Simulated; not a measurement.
# Quasiparticle gap of WS2 (layers cut from the bulk crystal), part 2 of 2

How far does one-shot GW move the PBE gap of WS2 (layers cut from the bulk crystal)?

PBE, then G0W0 on it, plane waves, PAW. Known limits of the many-body steps: finite bands, screening cutoff and k mesh; no spin-orbit coupling in G0W0; screening cutoff under 40 eV in some runs.

So far. Step 2 (Bands along the symmetry lines): Over mesh and path the gap is 1.920 eV, direct, at k = (0.333, 0.333, 0.000). The program's warnings for this run: xc potential rough in thin density. Step 3 (G0W0 on the 9×9×1 mesh): Over 10 of 12 irreducible mesh points the G0W0 gap is 2.747 eV, direct, at k = (0.333, 0.333, 0.000). The PBE gap of this run on the mesh is 1.920 eV. The two states that bound the G0W0 gap lie that far apart at the start, so the correction of the gap is 2.747 − 1.920 = +0.827 eV.

**4. Spin-orbit coupling**

This run has two-component orbitals with spin-orbit coupling.

This step: DFT, PBE with spin-orbit coupling, plane waves, PAW; PAW set soft_1.

File input.yaml:

```yaml
crystal:
  lattice:
    - [3.1596916238, 0.0, 0.0]
    - [-1.5798458119, 2.7363732143, 0.0]
    - [0.0, 0.0, 29.5]
  atoms:
    - { symbol: S, position: [0.6666666667, 0.3333333333, 0.4465721937] }
    - { symbol: W, position: [0.3333333333, 0.6666666667, 0.5] }
    - { symbol: S, position: [0.6666666667, 0.3333333333, 0.5534278063] }
  periodic: [true, true, false]
kpoints:
  mp_grid: { grid: [9, 9, 1] }
  band_path:
    path: [[0.0, 0.0, 0.0], [0.5, 0.0, 0.0], [0.3333333333, 0.3333333333, 0.0]]
    npoints: 1
hamiltonian:
  xc: pbe
  pseudopotentials: { kind: paw_fr, paw: { folder: soft_1 } }
scf:
  occupations: { method: fixed }
  n_extra_bands: 10
magnetization:
  noncollinear: true
  spin_orbit: true
output:
  eigenvalues: true
```

On the command line:

```
> dft run input.yaml --threads 2 --pin off --max-ram 73728MiB --backend cuda --events-out ev --progress --plain --runs-dir out --devices 1 --max-vram 13GiB
```

Numbers of over 12 decimals in the logs are rounded to 6 here.

Output:

```text
[...]
GPUs: using 1 of 1 available (devices: 1).
[...]
non-collinear run that drives no moment, with spin-orbit: no starting moment large enough to seed its density (crystal.atoms[].spin), no starting occupations that ask for one, no magnetisation constraint and no magnetic field, so the semilocal B_xc is pinned to zero
[...]
GPU FFT provider: cuFFT
GPU libraries: cuBLAS 13.8.2, cuFFT 12.4.0, cuSOLVER 12.3.4
Crystal: 3 atoms, lattice volume = 255.060 Å³
Basis set: ecut = 420 eV, 4935 PW (Γ)
Bands: 36, of which v1, the nominal top of the filled ones, is band 26 counted from 1 (25 counted from 0)
Symmetry: 12 space group operations + 12 with time reversal
[...]
k-points: 12 of 81 (time reversal used)
Projection manifold: j_resolved (fully-relativistic pseudo-atomic orbitals)
[...]
GPU buffer pool allocated for 115200 grid points (all kernels)
[...]
SCF iter   1: F=—  HF=-12217.597870 eV  |F-HF|=—  |Δ(HF+E_count)|=         —  Δρ=2.21e-2  dr2=1.44e0  dr2_m=0.00e0 (ungated)  ethr=3.10e-3  |M|=0.00e0 ∫|m|=0.00e0 μB  |m|>n=0.0e0 m-floor=0.0e0 τ_xc=0.0e0  β_m=0.30  ⟨swp⟩=7.8  Hψ=2907  notcnv=0  defer=61
[...]
SCF iter   9: F=-12217.151001 eV  HF=-12217.151001 eV  |F-HF|=2.66e-8  |Δ(HF+E_count)|=   1.93e-8  Δρ=3.06e-6  dr2=3.20e-8  dr2_m=0.00e0 (ungated)  ethr=3.85e-10  |M|=0.00e0 ∫|m|=0.00e0 μB  |m|>n=0.0e0 m-floor=0.0e0 τ_xc=0.0e0  ⟨swp⟩=30.2  Hψ=4034  notcnv=0
SCF 1 converged in 9 iterations: F = -12217.151001 eV  dr2 = 3.20e-8
[...]
SCF converged after 9 iterations
Magnetization: |M| = 0.0000 μB,  M = (+0.0000, +0.0000, +0.0000) μB
Absolute magnetization: 0.0000 μB (∫|m|)
  site 0: m = (+0.0000, +0.0000, +0.0000) μB, |m| = 0.0000 μB  (R = 0.99 Å)
  site 1: m = (+0.0000, +0.0000, +0.0000) μB, |m| = 0.0000 μB  (R = 0.99 Å)
  site 2: m = (+0.0000, +0.0000, +0.0000) μB, |m| = 0.0000 μB  (R = 0.99 Å)
Free energy (F): -12217.151001 eV
[...]
Internal energy: -12217.151001 eV  (E = F + TS)
E sigma→0 (E₀):  -12217.151001 eV
Fermi energy:    -5.466420 eV
[...]
--- Band table (eV; the first three rows and the last of 12) ---
  k-point 0: bands = [... 22 lower, -7.1426, -7.1426, -5.7850, -5.7850, -2.8240, -2.8240, -2.7970, -2.7970, ... 6 higher]
  k-point 1: bands = [... 22 lower, -7.0586, -7.0586, -5.8921, -5.8921, -3.1452, -3.1452, -2.8426, -2.8426, ... 6 higher]
  k-point 2: bands = [... 22 lower, -7.2749, -7.2749, -6.3966, -6.3966, -3.4870, -3.4870, -3.0257, -3.0257, ... 6 higher]
  k-point 11: bands = [... 22 lower, -8.1540, -8.0848, -5.8861, -5.4664, -3.8052, -3.7698, -2.4052, -2.3766, ... 6 higher]
```

Wall time 8.5 s (1 × NVIDIA H100 80GB HBM3 (shared by 6 runs) with 2 threads of AMD EPYC 7R13 (Zen 3), shared host); peak memory 0.95 GiB; 7 s of CPU time.

This step gave:

| Property | Result |
| --- | --- |
| gap | 1.661 eV |
| valence top at | K |
| conduction bottom at | K |
| least direct gap | 1.661 eV |
| cell height | 29.5 Å |
| thickness between outer atoms | 3.152 Å |
| ionisation potential (top face) | 5.466 eV |
| electron affinity (top face) | 3.805 eV |

Over mesh and listed points the gap is 1.661 eV, direct, at k = (0.333, 0.333, 0.000). PBE+SOC against PBE: 1.661 − 1.920 = −0.259 eV, with the same mesh, set of files (read in its fully relativistic form for the spin-orbit run) and cutoff, and both edges at the same k points. The spin-orbit run sees mesh and listed points alone, so its gap is an upper bound: the coupling can move an edge off these points, the more so as this crystal has no centre of inversion, and the change over the zone, its sign included where it is small, is not known.

**5. Side by side**

Each gap is the least one over the points named; times are wall times on shared hosts, not benchmarks. A G0W0 time includes the run's own self-consistent start. Runs with listed points see these and the mesh alone, so an edge that moves elsewhere is missed. Rows marked * are further runs, not shown as steps, whose inputs differ from the G0W0 step on the same start in the columns given; solver thresholds can differ too.

| level | mesh | files, cutoff | bands summed, screening | points | gap (eV) | valence top | conduction bottom | least direct gap (eV) | time |
| --- | --- | --- | --- | --- | --- | --- | --- | --- | --- |
| PBE | 9×9×1 | soft_1 PAW, 420 eV | - | mesh and path | 1.920 | (0.333, 0.333, 0.000) | (0.333, 0.333, 0.000) | 1.920 | 11 s |
| PBE+SOC | 9×9×1 | soft_1 PAW, 420 eV | - | mesh and listed points | 1.661 | (0.333, 0.333, 0.000) | (0.333, 0.333, 0.000) | 1.661 | 8.5 s |
| G0W0@PBE* | 9×9×1 | soft_1 PAW, 420 eV | 148, 38 eV | 10 of 12 irreducible mesh points | 2.773 | (0.333, 0.333, 0.000) | (0.333, 0.333, 0.000) | 2.773 | 20 s |
| G0W0@PBE | 9×9×1 | soft_1 PAW, 420 eV | 352, 70 eV | 10 of 12 irreducible mesh points | 2.747 | (0.333, 0.333, 0.000) | (0.333, 0.333, 0.000) | 2.747 | 49 s |

**6. What came out**

```yaml
pbe_gap_over_mesh_and_path: 1.920 eV, direct, at k = (0.333, 0.333, 0.000)
g0w0_pbe_gap_over_10_of_12_irreducible_mesh_points: 2.747 eV, direct, at k = (0.333, 0.333, 0.000)
pbe_soc_gap_over_mesh_and_listed_points: 1.661 eV
gw_settings: 9×9×1 mesh, 339 empty bands, screening to 70 eV, PAW set soft_1 files
known_limits: finite bands, screening cutoff and k mesh; no spin-orbit coupling in G0W0; screening cutoff under 40 eV in some runs
```

In words: Over 10 of 12 irreducible mesh points the G0W0 gap is 2.747 eV, direct, at k = (0.333, 0.333, 0.000). The PBE gap of this run on the mesh is 1.920 eV. The two states that bound the G0W0 gap lie that far apart at the start, so the correction of the gap is 2.747 − 1.920 = +0.827 eV. The valence state moves by −5.848 − (−5.685) = −0.163 eV and the conduction state by −3.100 − (−3.765) = +0.665 eV, on the run's own scale; with 148 bands the edge states move by +0.167 and +1.020 eV, so the split between the edges depends on the bands and cutoff. Both edges that PBE shows over mesh and path lie at k points where levels were corrected. Levels at other points were not corrected, so a lower G0W0 gap elsewhere in the zone is not ruled out. From 148 bands and 38 eV to 352 bands and 70 eV the gap moves by 2.747 − 2.773 = −0.026 eV; bands and screening cutoff rise together, so their parts are not told apart. Two runs can't test a law of convergence, so the limit is not known. PBE+SOC against PBE: 1.661 − 1.920 = −0.259 eV, with the same mesh, set of files (read in its fully relativistic form for the spin-orbit run) and cutoff, and both edges at the same k points. The spin-orbit run sees mesh and listed points alone, so its gap is an upper bound: the coupling can move an edge off these points, the more so as this crystal has no centre of inversion, and the change over the zone, its sign included where it is small, is not known. What spin-orbit coupling does to the G0W0 levels was not computed, so no sum with the G0W0 gap is formed. The G0W0 runs are scalar-relativistic. No pair of G0W0 runs that differ in the mesh alone is shown (9×9×1 is a supercell whose nearest images lie 28 Å apart), so the error from the mesh is not known here. G0W0 is shown with one set of atomic data (soft_1 PAW), so the error from the files is not known here. A screening cutoff under 40 eV is crude: G0W0@PBE with 148 bands at 38 eV.

[Paths, hosts, dates, memory and timing lines, banners, echoed tables and standing remarks are left out of the program output.]

[Logs are printed without paths, hosts, clocks, repeated set-up lines and the standing remarks that a program may print on its own settings, such as how far it seeks lower states.]

[Runs of the session that timed out or met a known fault of the program may be left out.]

[Cells called generated may have been cut or substituted from an entry of the Crystallography Open Database or the Materials Project.]

[Hosts, paths, dates, database ids (printed as entryN), source tags and the programs' standing remarks are cut or masked in the printed files.]
